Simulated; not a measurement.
# BP (F-43m): Tl_B, q = +1

One charge state (+1) of a substitutional impurity in BP (F-43m), run in a cell of 54 host atoms with 1 B taken out and 1 Tl put in.

Calculated with an electronic-structure code; plane-wave PAW DFT, r2SCAN; relaxation and single points of a defect supercell at fixed charge in a uniform background.

### 1. Set-up

The cell holds 54 atoms: 26 B, 27 P and 1 Tl. Cell: a = 9.623 Å, b = 9.623 Å, c = 9.623 Å, α = 60.0°, β = 60.0°, γ = 60.0°. It derives from BP (space group F-43m). Nearest the centre at fractional (0.667, 0.333, 0.667): Tl47 at 0.00 Å, P22 at 1.96 Å, P40 at 1.96 Å, P24 at 1.96 Å, P28 at 1.96 Å, B41 at 3.21 Å, B35 at 3.21 Å, B29 at 3.21 Å. The cell carries charge +1.

The host's dielectric constants go in as inputs: 9.31 for the electrons alone, 9.42 with the ions, computed on the host (DFPT, PBEsol, on the r2SCAN cell), and a cell off the functional's own equilibrium shifts the ionic part.

The cell's shortest repeat is 9.6 Å.

The run is spin-polarised, with the moment locked to 3 μB.

### 2. Relaxing the atoms, r2SCAN

Random displacements of about 0.05 Å break the site symmetry at the start, so that the relaxation can reach a distorted minimum if there is one. Forces are taken on a 2×2×2 shifted mesh. The cell holds 1 electron fewer than the neutral one, with a uniform background that keeps it neutral on the whole. The moment is locked at 3 μB to get this spin state; other moments, where tried, are runs of their own.

Input file qp1_M3.relax/input.yaml:

```yaml
crystal:
  lattice:
    - [0.0, 6.80455623, 6.80455623]
    - [6.80455623, 0.0, 6.80455623]
    - [6.80455623, 6.80455623, 0.0]
  atoms:
    - { symbol: B, position: [0.0, 0.0, 0.0] }
    - { symbol: P, position: [0.25, 0.25, 0.25] }
    - { symbol: B, position: [0.0, 0.0, 0.33333333] }
    - { symbol: P, position: [0.25, 0.25, 0.58333333] }
    - { symbol: B, position: [0.0, 0.0, 0.66666667] }
    - { symbol: P, position: [0.25, 0.25, 0.91666667] }
    - { symbol: B, position: [0.0, 0.33333333, 0.0] }
    - { symbol: P, position: [0.25, 0.58333333, 0.25] }
    - { symbol: B, position: [0.0, 0.33333333, 0.33333333] }
    - { symbol: P, position: [0.25, 0.58333333, 0.58333333] }
    - { symbol: B, position: [0.0, 0.33333333, 0.66666667] }
    - { symbol: P, position: [0.25, 0.58333333, 0.91666667] }
    - { symbol: B, position: [0.0, 0.66666667, 0.0] }
    - { symbol: P, position: [0.25, 0.91666667, 0.25] }
    - { symbol: B, position: [0.0, 0.66666667, 0.33333333] }
    - { symbol: P, position: [0.25, 0.91666667, 0.58333333] }
    - { symbol: B, position: [0.0, 0.66666667, 0.66666667] }
    - { symbol: P, position: [0.25, 0.91666667, 0.91666667] }
    - { symbol: B, position: [0.33333333, 0.0, 0.0] }
    - { symbol: P, position: [0.58333333, 0.25, 0.25] }
    - { symbol: B, position: [0.33333333, 0.0, 0.33333333] }
    - { symbol: P, position: [0.58333333, 0.25, 0.58333333] }
    - { symbol: B, position: [0.33333333, 0.0, 0.66666667] }
    - { symbol: P, position: [0.58333333, 0.25, 0.91666667] }
    - { symbol: B, position: [0.33333333, 0.33333333, 0.0] }
    - { symbol: P, position: [0.58333333, 0.58333333, 0.25] }
    - { symbol: B, position: [0.33333333, 0.33333333, 0.33333333] }
    - { symbol: P, position: [0.58333333, 0.58333333, 0.58333333] }
    - { symbol: B, position: [0.33333333, 0.33333333, 0.66666667] }
    - { symbol: P, position: [0.58333333, 0.58333333, 0.91666667] }
    - { symbol: B, position: [0.33333333, 0.66666667, 0.0] }
    - { symbol: P, position: [0.58333333, 0.91666667, 0.25] }
    - { symbol: B, position: [0.33333333, 0.66666667, 0.33333333] }
    - { symbol: P, position: [0.58333333, 0.91666667, 0.58333333] }
    - { symbol: B, position: [0.33333333, 0.66666667, 0.66666667] }
    - { symbol: P, position: [0.58333333, 0.91666667, 0.91666667] }
    - { symbol: B, position: [0.66666667, 0.0, 0.0] }
    - { symbol: P, position: [0.91666667, 0.25, 0.25] }
    - { symbol: B, position: [0.66666667, 0.0, 0.33333333] }
    - { symbol: P, position: [0.91666667, 0.25, 0.58333333] }
    - { symbol: B, position: [0.66666667, 0.0, 0.66666667] }
    - { symbol: P, position: [0.91666667, 0.25, 0.91666667] }
    - { symbol: B, position: [0.66666667, 0.33333333, 0.0] }
    - { symbol: P, position: [0.91666667, 0.58333333, 0.25] }
    - { symbol: B, position: [0.66666667, 0.33333333, 0.33333333] }
    - { symbol: P, position: [0.91666667, 0.58333333, 0.58333333] }
    - { symbol: Tl, position: [0.66666667, 0.33333333, 0.66666667] }
    - { symbol: P, position: [0.91666667, 0.58333333, 0.91666667] }
    - { symbol: B, position: [0.66666667, 0.66666667, 0.0] }
    - { symbol: P, position: [0.91666667, 0.91666667, 0.25] }
    - { symbol: B, position: [0.66666667, 0.66666667, 0.33333333] }
    - { symbol: P, position: [0.91666667, 0.91666667, 0.58333333] }
    - { symbol: B, position: [0.66666667, 0.66666667, 0.66666667] }
    - { symbol: P, position: [0.91666667, 0.91666667, 0.91666667] }
  host:
    repeats: [3, 3, 3]
    atoms:
      - { symbol: B, position: [0.0, 0.0, 0.0] }
      - { symbol: P, position: [0.75, 0.75, 0.75] }
total_charge: 1
basis:
  ecutwfc: 500
  xc_grid: 2
hamiltonian:
  xc: r2scan
  pseudopotentials: { kind: paw, paw: { folder: soft_1 } }
kpoints:
  mp_grid: { grid: [2, 2, 2], shift: [0.5, 0.5, 0.5] }
magnetization:
  spin_polarized: true
  initial_magnetization: 3
  spin_locking: { lock_magnetization: hard }
scf:
  occupations: { method: fixed }
  max_iter: 100
output:
  forces: true
  charged_corrections:
    epsilon: 9.31
    static_epsilon: 9.42
    defect_position: [0.666667, 0.333333, 0.666667]
relax:
  f_tol: 0.02
  max_steps: 80
  random_displacement: { amplitude: 0.05, seed: 8996 }
checkpoint:
  write: "../qp1_M3.relax.run"
  compress: false
  write_wavefunctions: true
  write_every: 100000
```

Started as:

```bash
$ dft run input.yaml --threads 4 --pin off --max-ram 7536MiB --backend cpu --events-out ev --progress --plain --runs-dir out
```

Numbers of over 12 decimals in the logs are rounded to 6 here.

Output:

```text
[... repeated set-up lines and file paths are left out, and long positions are rounded to six places ...]
Warning: This run holds its total moment fixed (magnetization.spin_locking.lock_magnetization: hard) and mixes its density by anderson or broyden (scf.mixing.algorithm, typed or taken by auto). [...]
Engine: dft, aarch64-unknown-linux-gnu
Pseudopotentials: kind: paw
Pseudopotential: B, paw, valence charge 3, recommended cutoff 500 eV (meta_gga), soft_1/B.paw
Pseudopotential: P, paw, valence charge 5, recommended cutoff 500 eV (meta_gga), soft_1/P.paw
Pseudopotential: Tl, paw, valence charge 13, recommended cutoff 500 eV (meta_gga), soft_1/Tl.paw
Functional definition: r2SCAN
  parameter k0 = 0.174
  parameter k1 = 0.065
  parameter a1 = 4.9479
  exchange = r2scan_x(k0 = k0, k1 = k1, a1 = a1)
  correlation = r2scan_c
Crystal: 54 atoms, lattice volume = 630.129 Å³
Basis set: ecut = 500 eV, 16049 PW (Γ), exchange–correlation on 144×144×144 points (8 copies of the dense FFT grid, shifted against one another)
Bands: 168, of which v1, the nominal top of the filled ones, is band 113 counted from 1 (112 counted from 0)
Symmetry: 1 space group operations
k-points: 4 of 8 (time reversal used)
Non-local potential: B, projectors of the file, l = 0: 2, l = 1: 2, l = 2: 1
Non-local potential: P, projectors of the file, l = 0: 2, l = 1: 2, l = 2: 1
Non-local potential: Tl, projectors of the file, l = 0: 2, l = 1: 2, l = 2: 2, l = 3: 1
PAW form: soft (Blöchl's): semilocal exchange-correlation on the pseudo side does not see the compensation charge
PAW frozen core: B, regenerated for the run's functional (the file was generated under x = pbe(κ = 0.804, μ = 0.219515), c = pbe(β = 0.066725))
PAW frozen core: P, regenerated for the run's functional (the file was generated under x = pbe(κ = 0.804, μ = 0.219515), c = pbe(β = 0.066725))
PAW frozen core: Tl, regenerated for the run's functional (the file was generated under x = pbe(κ = 0.804, μ = 0.219515), c = pbe(β = 0.066725))
PAW one-centre angular grid: B, 302 points (default); XC on 223 of its mesh's 2233 points in the sphere
PAW one-centre angular grid: P, 302 points (default); XC on 160 Gauss nodes
PAW one-centre angular grid: Tl, 590 points (default); XC on 160 Gauss nodes
Initial density: superposition of atomic densities (chi_scale 0.1, normalization cell, long waves kept (reshape's long-wave potential 0.14 eV rms))
Starting moments: Σ|m| = 3 μB on 54 of 54 sites
Initial wavefunctions: pseudopotential atomic-orbital guess
Functional: x = r2scan, c = r2scan; τ floored in thin density (d = 2e-4 eV/Å³)
SCF iter   1: F=—  HF=-36052.468020 eV  |F-HF|=—  |Δ(HF+E_count)|=         —  Δρ=4.18e-2 (↑4.18e-2 ↓4.06e-2)  dr2=4.69e1  dr2_τ=1.36e0  dr2_m=6.20e-3  M=3.000 μB ∫|m|=3.000 μB  β_m=1.20  ethr=3.10e-3  ⟨swp⟩=7.2  Hψ=5318  notcnv=0  defer=398
preconditioner: auto → Resta (q_TF=auto, 2.298 Å⁻¹)  ε∞=4.3  [insulator: Δε(μ)=0.000 eV  Ē_g=12.201 eV  n_scr=136 (ndim 8)  ℏωp=22.2 eV  f_vac=0.000  ε∞_Penn≈4.3]
spin=Collinear: Resta preconditioning applied to the charge; magnetization (m = ρ↑ − ρ↓) channel mixes plain (no charge-response kernel on spin).
SCF iter   2: F=—  HF=-36046.374126 eV  |F-HF|=—  |Δ(HF+E_count)|=    6.09e0  Δρ=2.88e-2 (↑2.88e-2 ↓2.86e-2)  dr2=2.12e1  dr2_τ=4.56e-2  dr2_m=3.92e-4  M=3.000 μB ∫|m|=3.000 μB  β_m=1.20  ethr=3.10e-3  ⟨swp⟩=2.4  Hψ=2054  notcnv=0  defer=420  κ⁻¹=1.0e0(r=1)
SCF iter   3: F=—  HF=-36043.317377 eV  |F-HF|=—  |Δ(HF+E_count)|=    3.06e0  Δρ=1.03e-2 (↑9.98e-3 ↓1.03e-2)  dr2=2.35e0  dr2_τ=9.34e-3  dr2_m=7.27e-4  M=3.000 μB ∫|m|=3.001 μB  β_m=1.20  ethr=3.10e-3  ⟨swp⟩=3.1  Hψ=1881  notcnv=0  defer=421  κ⁻¹=6.1e-2(r=2)
SCF iter   4: F=—  HF=-36043.232701 eV  |F-HF|=—  |Δ(HF+E_count)|=   8.47e-2  Δρ=5.09e-3 (↑5.09e-3 ↓5.03e-3)  dr2=6.76e-1  dr2_τ=1.98e-3  dr2_m=1.97e-4  M=3.000 μB ∫|m|=3.000 μB  β_m=1.20  ethr=1.05e-3  ⟨swp⟩=3.0  Hψ=1703  notcnv=0  defer=423  κ⁻¹=8.0e-3(r=3)
SCF iter   5: F=—  HF=-36043.209885 eV  |F-HF|=—  |Δ(HF+E_count)|=   2.28e-2  Δρ=1.21e-3 (↑9.47e-4 ↓1.21e-3)  dr2=2.74e-2  dr2_τ=4.26e-4  dr2_m=6.51e-4  M=3.000 μB ∫|m|=3.000 μB  β_m=1.20  ethr=3.01e-4  ⟨swp⟩=4.0  Hψ=2038  notcnv=0  defer=427  κ⁻¹=1.2e-4(r=4)
SCF iter   6: F=—  HF=-36043.215181 eV  |F-HF|=—  |Δ(HF+E_count)|=   5.30e-3  Δρ=6.29e-4 (↑6.29e-4 ↓5.18e-4)  dr2=5.06e-3  dr2_τ=8.23e-5  dr2_m=1.38e-4  M=3.000 μB ∫|m|=3.000 μB  β_m=1.20  ethr=1.22e-5  ⟨swp⟩=3.4  Hψ=2294  notcnv=0  defer=426  κ⁻¹=7.7e-5(r=5)
SCF iter   7: F=—  HF=-36043.217404 eV  |F-HF|=—  |Δ(HF+E_count)|=   2.22e-3  Δρ=3.51e-4 (↑3.51e-4 ↓3.25e-4)  dr2=1.38e-3  dr2_τ=3.52e-5  dr2_m=4.07e-5  M=3.000 μB ∫|m|=3.000 μB  β_m=1.20  ethr=2.25e-6  ⟨swp⟩=2.9  Hψ=2343  notcnv=0  defer=428  κ⁻¹=2.2e-5(r=6)
SCF iter   8: F=—  HF=-36043.218263 eV  |F-HF|=—  |Δ(HF+E_count)|=   8.59e-4  Δρ=1.41e-4 (↑1.23e-4 ↓1.41e-4)  dr2=2.07e-4  dr2_τ=3.91e-6  dr2_m=6.22e-6  M=3.000 μB ∫|m|=3.000 μB  β_m=1.20  ethr=6.12e-7  ⟨swp⟩=2.2  Hψ=1817  notcnv=0  defer=428  κ⁻¹=6.3e-6(r=7)
SCF iter   9: F=—  HF=-36043.218440 eV  |F-HF|=—  |Δ(HF+E_count)|=   1.77e-4  Δρ=3.29e-5 (↑3.29e-5 ↓2.98e-5)  dr2=1.17e-5  dr2_τ=3.70e-7  dr2_m=1.68e-6  M=3.000 μB ∫|m|=3.000 μB  β_m=1.20  ethr=9.21e-8  ⟨swp⟩=2.6  Hψ=1911  notcnv=0  defer=428  κ⁻¹=1.4e-6(r=8)
SCF iter  10: F=—  HF=-36043.218447 eV  |F-HF|=—  |Δ(HF+E_count)|=   7.29e-6  Δρ=1.42e-5 (↑1.42e-5 ↓1.41e-5)  dr2=3.18e-6  dr2_τ=1.27e-7  dr2_m=1.09e-7  M=3.000 μB ∫|m|=3.000 μB  β_m=1.20  ethr=4.44e-9  ⟨swp⟩=5.0  Hψ=3994  notcnv=0  κ⁻¹=2.0e-7(r=8)
SCF iter  11: F=-36043.218445 eV  HF=-36043.218445 eV  |F-HF|=6.27e-7  |Δ(HF+E_count)|=   1.66e-6  Δρ=6.87e-6 (↑6.87e-6 ↓6.47e-6)  dr2=6.27e-7  dr2_τ=3.96e-8  dr2_m=1.32e-8  M=3.000 μB ∫|m|=3.000 μB  ethr=1.41e-9  ⟨swp⟩=4.0  Hψ=3364  notcnv=0
SCF 1 converged in 11 iterations: F = -36043.218445 eV  dr2 = 6.27e-7
  greatest PAW one-centre occupation: 0.955 electrons in one spin orbital (limit 2), on the Tl atom at site 46 (counted from 0), in its partial waves of l = 2
relax step   1: F+E_penalty+E_count = -36043.21844467 eV  Δ(F+E_penalty+E_count) = +0.000e0 eV  max|allowed force component| = 1.149e1 eV/Å  Δτ_max = 0.0000 Å  (11 SCF iters, dr2 threshold 1.00e-5 eV, accepted)
[... the SCF cycles and remarks between the steps are left out from here to the last step ...]
relax step   2: F+E_penalty+E_count = -36052.52058656 eV  Δ(F+E_penalty+E_count) = -9.302e0 eV  max|allowed force component| = 4.415e0 eV/Å  Δτ_max = 0.1995 Å  (7 SCF iters, dr2 threshold 1.00e-4 eV, accepted)
[...]
relax step   6: F+E_penalty+E_count = -36056.10427917 eV  Δ(F+E_penalty+E_count) = -6.714e-4 eV  max|allowed force component| = 2.949e-2 eV/Å  Δτ_max = 0.0047 Å  (8 SCF iters, accepted)
SCF iter   1: F=—  HF=-36056.104752 eV  |F-HF|=—  |Δ(HF+E_count)|=         —  Δρ=7.20e-5 (↑6.92e-5 ↓7.20e-5)  dr2=9.96e-5  dr2_τ=4.68e-5  dr2_m=4.48e-7  M=3.000 μB ∫|m|=3.006 μB  β_m=1.20  ethr=6.67e-7  ⟨swp⟩=4.8  Hψ=2693  notcnv=0  defer=428
SCF iter   2: F=—  HF=-36056.104679 eV  |F-HF|=—  |Δ(HF+E_count)|=   7.29e-5  Δρ=5.16e-5 (↑5.16e-5 ↓5.16e-5)  dr2=4.56e-5  dr2_τ=1.06e-7  dr2_m=1.39e-8  M=3.000 μB ∫|m|=3.006 μB  β_m=1.20  ethr=4.43e-8  ⟨swp⟩=2.0  Hψ=2233  notcnv=0  defer=428  κ⁻¹=1.0e0(r=1)
SCF iter   3: F=—  HF=-36056.104676 eV  |F-HF|=—  |Δ(HF+E_count)|=   2.97e-6  Δρ=3.07e-5 (↑3.07e-5 ↓3.07e-5)  dr2=1.53e-5  dr2_τ=4.43e-8  dr2_m=3.18e-9  M=3.000 μB ∫|m|=3.006 μB  β_m=1.20  ethr=2.03e-8  ⟨swp⟩=1.1  Hψ=947  notcnv=0  defer=428  κ⁻¹=1.1e-1(r=2)
SCF iter   4: F=—  HF=-36056.104676 eV  |F-HF|=—  |Δ(HF+E_count)|=   5.62e-8  Δρ=5.88e-6 (↑5.88e-6 ↓5.75e-6)  dr2=1.11e-6  dr2_τ=1.95e-9  dr2_m=2.24e-9  M=3.000 μB ∫|m|=3.006 μB  β_m=1.20  ethr=6.81e-9  ⟨swp⟩=2.2  Hψ=1729  notcnv=0  defer=428  κ⁻¹=1.7e-3(r=3)
SCF iter   5: F=—  HF=-36056.104676 eV  |F-HF|=—  |Δ(HF+E_count)|=   5.77e-8  Δρ=3.84e-6 (↑3.84e-6 ↓3.84e-6)  dr2=2.25e-7  dr2_τ=1.28e-9  dr2_m=1.28e-9  M=3.000 μB ∫|m|=3.006 μB  β_m=1.20  ethr=4.94e-10  ⟨swp⟩=2.5  Hψ=1742  notcnv=0  defer=428  κ⁻¹=1.2e-3(r=4)
SCF iter   6: F=-36056.104676 eV  HF=-36056.104676 eV  |F-HF|=3.35e-9  |Δ(HF+E_count)|=   7.47e-8  Δρ=1.28e-6 (↑1.27e-6 ↓1.28e-6)  dr2=3.54e-8  dr2_τ=1.19e-10  dr2_m=1.43e-10  M=3.000 μB ∫|m|=3.006 μB  ethr=4.44e-11  ⟨swp⟩=4.0  Hψ=3582  notcnv=0
SCF 7 converged in 6 iterations: F = -36056.104676 eV  dr2 = 3.54e-8
relax step   7: F+E_penalty+E_count = -36056.10467595 eV  Δ(F+E_penalty+E_count) = -3.968e-4 eV  max|allowed force component| = 4.713e-3 eV/Å  Δτ_max = 0.0026 Å  (6 SCF iters, accepted)
NSCF: frozen V_eff on 4 k-points
the band table was solved once a step of the walk had ended and its energy, with any forces and stress, was formed, with the checks that follow a solve (7979 applications of the Hamiltonian). They found nothing against the state; [...]
iter 1 solved again at ethr=1.58e-11 eV; its pass at ethr=3.10e-3 eV (dr2=3.55e-8 eV) is discarded
SCF iter   1: F=—  HF=-36056.104676 eV  |F-HF|=—  |Δ(HF+E_count)|=         —  Δρ=1.28e-6 (↑1.27e-6 ↓1.28e-6)  dr2=3.55e-8  dr2_τ=1.19e-10  dr2_m=1.44e-10  M=3.000 μB ∫|m|=3.006 μB  β_m=1.20  ethr=1.58e-11  ⟨swp⟩=1.0  Hψ=3760  notcnv=0
SCF iter   2: F=-36056.104676 eV  HF=-36056.104676 eV  |F-HF|=3.31e-9  |Δ(HF+E_count)|=   3.23e-9  Δρ=9.61e-7 (↑9.50e-7 ↓9.61e-7)  dr2=1.97e-8  dr2_τ=5.63e-11  dr2_m=1.02e-11  M=3.000 μB ∫|m|=3.006 μB  ethr=1.58e-11  ⟨swp⟩=3.0  Hψ=2295  notcnv=0
SCF 8 converged in 2 iterations: F = -36056.104676 eV  dr2 = 1.97e-8
NSCF: frozen V_eff on 4 k-points
the band table was solved once a step of the walk had ended and its energy, with any forces and stress, was formed, with the checks that follow a solve (4940 applications of the Hamiltonian). They found nothing against the state; [...]
SCF converged after 2 iterations
Stability not checked: this state was not tested for a lower state beside it, because the mixer in use, unlike msr1, does not test its closes by its own steps (another_mixer; see scf.mixing.algorithm and scf.lower_state_search)
Magnetization: 3.0000 μB (114.0000 up, 111.0000 down)
Absolute magnetization: 3.0075 μB (∫|ρ↑−ρ↓|, with the PAW one-centre terms)
Spin contamination: 0.0055 ħ² per cell (⟨S²⟩ above its minimum at these occupations)
Per-site moments (μB) at R_I (Å): [(0.00708525, 0.807875), (0.036888, 0.799765), (0.00709458, 0.807463), [... 51 left out ...]
Free energy (F): -36056.104676 eV
Harris-Foulkes:  -36056.104676 eV  (|F-HF|=3.31e-9)
Internal energy: -36056.104676 eV  (E = F + TS)
E sigma→0 (E₀):  -36056.104676 eV
Fermi energy:    10.409262 (↑ 11.136917, ↓ 9.415002) eV
--- Per-component energies (eV) ---
  E_band       = 572.900147
  E_kinetic    = 3489.280786
  E_local      = -2591.544068  (includes V_loc(G=0)·N_el)
  E_nonlocal   = 1358.236487
  E_hartree    = 866.702877
  E_xc         = -2881.419344
  E_vxc        = -3034.894461  (∫ρ·V_xc dr)
  E_paw        = -27566.455231  (= ΣΔE_a)
  E_vpaw       = -522.708457  (= ΣTr[D̂ρ^β])
  E_aug_tail   = -0.000009  (compensation charges beyond the density's cutoff)
  E_vtau       = 141.124019  (kinetic-family band-sum trace: ∫τ·v_τ [+ j·A + Jᵃ·Aᵃ] dr)
  E_ewald      = -8729.013489
  E_core_change = -1.892685  (= ΣΔE_core)
  E_smearing   = -0.000000  (= −TS)
  E_closure    = 0.000000  (closes the sum)
  E_deformation_potential = 16.757567  (in the stress; not in F)
  Σ components = -36056.104676   (vs F -36056.104676, Δ=0.00e0)
--- Forces (eV/Å), atoms counted from 1 ---
  atom   1  B     -0.00044279     0.00118979    -0.00120218
  atom   2  P      0.00148210     0.00179051    -0.00116116
  [... 19 atoms left out ...]
  atom  22  P     -0.00089423    -0.00050208    -0.00212278
  [... 1 atom left out ...]
  atom  24  P     -0.00259411    -0.00123486    -0.00348114
  atom  25  B     -0.00059201    -0.00112402     0.00127507
  [... 2 atoms left out ...]
  atom  28  P     -0.00220652    -0.00227600    -0.00324049
  atom  29  B     -0.00092684    -0.00003903     0.00110346
  [... 5 atoms left out ...]
  atom  35  B      0.00000490     0.00030729    -0.00030024
  [... 4 atoms left out ...]
  atom  40  P     -0.00470791     0.00079939    -0.00127389
  atom  41  B     -0.00062836    -0.00170840    -0.00072086
  [... 3 atoms left out ...]
  atom  45  B      0.00105677    -0.00068247     0.00015724
  [... 1 atom left out ...]
  atom  47  Tl     0.00454085     0.00183299     0.00316968
  [... 7 atoms left out ...]
  max |Σ_I F_I| component: 5.72e-4 eV/Å
--- Charged-cell corrections in eV (Makov–Payne, q = +1.000 e, ε = 9.420) ---
  F (periodic)     = -36056.104676  (uncorrected; the corrections below are reported, never added to it)
  E_corr1          = +0.257494  (monopole, q²α_M/2εL)
  F Makov-Payne    = -36055.847182  (F + E_corr1; no measured alignment; for a localised charge, not one spread in a band: unchecked)
  no potential alignment in this run, which stands beside a crystal: run the host's input off dft write-host-input, and read the two finished runs by dft place-levels (neither reads a slab, a wire or a sheet, whose cell leaves a vacuum)
--- Band table (eV; the first three rows and the last of 8) ---
  k-point 0 ↑: bands = ["-6.6801", "-5.6837", "-5.2126", "-5.2124", [... 160 left out ...] "16.2154", "16.2218", "16.2219", "17.0608"]
  k-point 1 ↑: bands = ["-6.3623", "-5.9852", "-5.6555", "-5.4127", [... 160 left out ...] "16.1241", "16.1971", "16.2120", "16.2718"]
  [... further k-points left out ...]
--- Relaxed structure (7 steps of the walk, 6 accepted, 0 SCFs on fresh bases) ---
  F+E_penalty+E_count = -36056.10467595 eV   max|allowed force component| = 4.713e-3 eV/Å
  atoms:
    - { symbol: B, position: [0.000117, -0.000581, 0.000417] }
    - { symbol: P, position: [0.249832, 0.249889, 0.250107] }
    [... 19 atoms left out ...]
    - { symbol: P, position: [0.565525, 0.232241, 0.565826] }
    [... 1 atom left out ...]
    - { symbol: P, position: [0.565430, 0.232142, 0.969404] }
    - { symbol: B, position: [0.326861, 0.334692, 0.003412] }
    [... 2 atoms left out ...]
    - { symbol: P, position: [0.565430, 0.635819, 0.565724] }
    - { symbol: B, position: [0.327067, 0.334627, 0.668216] }
    [... 5 atoms left out ...]
    - { symbol: B, position: [0.326859, 0.669817, 0.668278] }
    [... 4 atoms left out ...]
    - { symbol: P, position: [0.969074, 0.232160, 0.565730] }
    - { symbol: B, position: [0.667916, -0.006215, 0.668223] }
    [... 3 atoms left out ...]
    - { symbol: B, position: [0.667911, 0.334629, 0.327378] }
    [... 1 atom left out ...]
    - { symbol: Tl, position: [0.666716, 0.333429, 0.667031] }
    [... 7 atoms left out ...]
```

The job ended after 14 min (4 threads of Arm Neoverse N1, shared host; peak memory 3.7 GiB; 52 min of CPU time).

The steps of the relaxation:

| step | energy less that of the first step (eV) | largest force component (eV/Å) |
| --- | --- | --- |
| 1 | 0.0000 | 11.4922 |
| 2 | -9.3021 | 4.4155 |
| 3 | -12.6969 | 0.8208 |
| 4 | -12.6206 | 1.8683 |
| 5 | -12.8852 | 0.0561 |
| 6 | -12.8858 | 0.0295 |
| 7 | -12.8862 | 0.0047 |

Relaxation step 4 was tried and not accepted.

The atoms that moved most (Å, from the sites as typed, ahead of the random displacement, the mean shift of all atoms taken out):

| atom | dx | dy | dz | length |
| --- | --- | --- | --- | --- |
| P22 | -0.239 | -0.239 | -0.239 | 0.414 |
| P24 | 0.238 | 0.238 | -0.240 | 0.414 |
| P28 | 0.238 | -0.240 | 0.238 | 0.414 |
| P40 | -0.240 | 0.238 | 0.238 | 0.414 |
| B43 | 0.033 | 0.033 | 0.020 | 0.051 |
| B11 | 0.020 | 0.033 | 0.033 | 0.051 |
| B53 | 0.033 | 0.020 | 0.033 | 0.051 |
| B37 | -0.020 | 0.033 | -0.032 | 0.050 |

The largest force component ends at 0.0047 eV/Å, within the tolerance of 0.02 eV/Å. The energy fell by 12.89 eV, counted from the randomly displaced start.

Neighbours of Tl47 at the end:

| atom | distance (Å) |
| --- | --- |
| P40 | 2.376 |
| P24 | 2.376 |
| P28 | 2.376 |
| P22 | 2.385 |
| B53 | 3.249 |
| B43 | 3.249 |
| B11 | 3.249 |
| B25 | 3.254 |
| B35 | 3.254 |
| B5 | 3.254 |
| B37 | 3.254 |
| B51 | 3.254 |
| B9 | 3.254 |
| B41 | 3.257 |
| B45 | 3.257 |
| B29 | 3.257 |

[end of part 1 of 2]

[Logs are printed without paths, hosts, clocks, repeated set-up lines and the standing remarks that a program may print on its own settings, such as how far it seeks lower states.]

[Hosts, paths, dates, database ids (printed as entryN), source tags and the programs' standing remarks are cut or masked in the printed files.]

[A defect's name tells the site on which it was built; relaxed atoms can leave that site.]

[For some hosts the program warned that the k-mesh of the response run may be too coarse for force constants and the static dielectric constant; such warnings are not shown here.]
